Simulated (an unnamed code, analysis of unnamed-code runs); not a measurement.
Records of electronic-structure calculations.

SnO2 (P4_2/mnm), V_O hop (2.9 Å): barriers by charge state. The cell holds 71 atoms: 24 Sn and 47 O. Cell: a = 9.536 Å, b = 9.536 Å, c = 9.636 Å, α = 90.0°, β = 90.0°, γ = 90.0°. It derives from SnO2 (space group P4_2/mnm). Nearest the centre at fractional (0.375, 0.472, 0.417): Sn61 at 1.44 Å, O12 at 1.45 Å, O44 at 2.36 Å, Sn7 at 2.58 Å, Sn67 at 2.68 Å, O18 at 2.68 Å, O22 at 2.72 Å, O28 at 2.80 Å. The calculation used plane-wave PAW DFT, PBEsol; nudged elastic band between two relaxed defect structures; PAW set soft_1 (and 2 further levels or steps) in the unnamed code and analysis of the unnamed code runs 0.2.0, with cutoff 420 eV, 1×1×1 k-mesh, hop length ideal 2.92495 Å, images 5, climbing True, optimiser quadratic models, initial path idpp, NEB f tol 0.04 eV/Å, PAW set soft 1 in one of its runs. The barrier at charge plus 2 is 1.26 eV and the barrier at charge 0 is 1.80 eV. It took 2 runs, 41 min in all on 4 threads of Arm Neoverse V1, shared host (the runs of this entry). The barrier is lowest at charge +2 (1.26 eV) and highest at 0 (1.80 eV). No image-charge correction is applied. One k-point samples the zone, so gaps and level spacings can miss the band edges. The program's warnings: symmetry auto disabled. What this leaves open: one k-point off the zone centre stands for the whole zone; spin–orbit coupling, which can matter with heavy atoms, is left out.

[Hosts, paths, dates, database ids (printed as entryN), source tags and the programs' standing remarks are cut or masked in the printed files.]
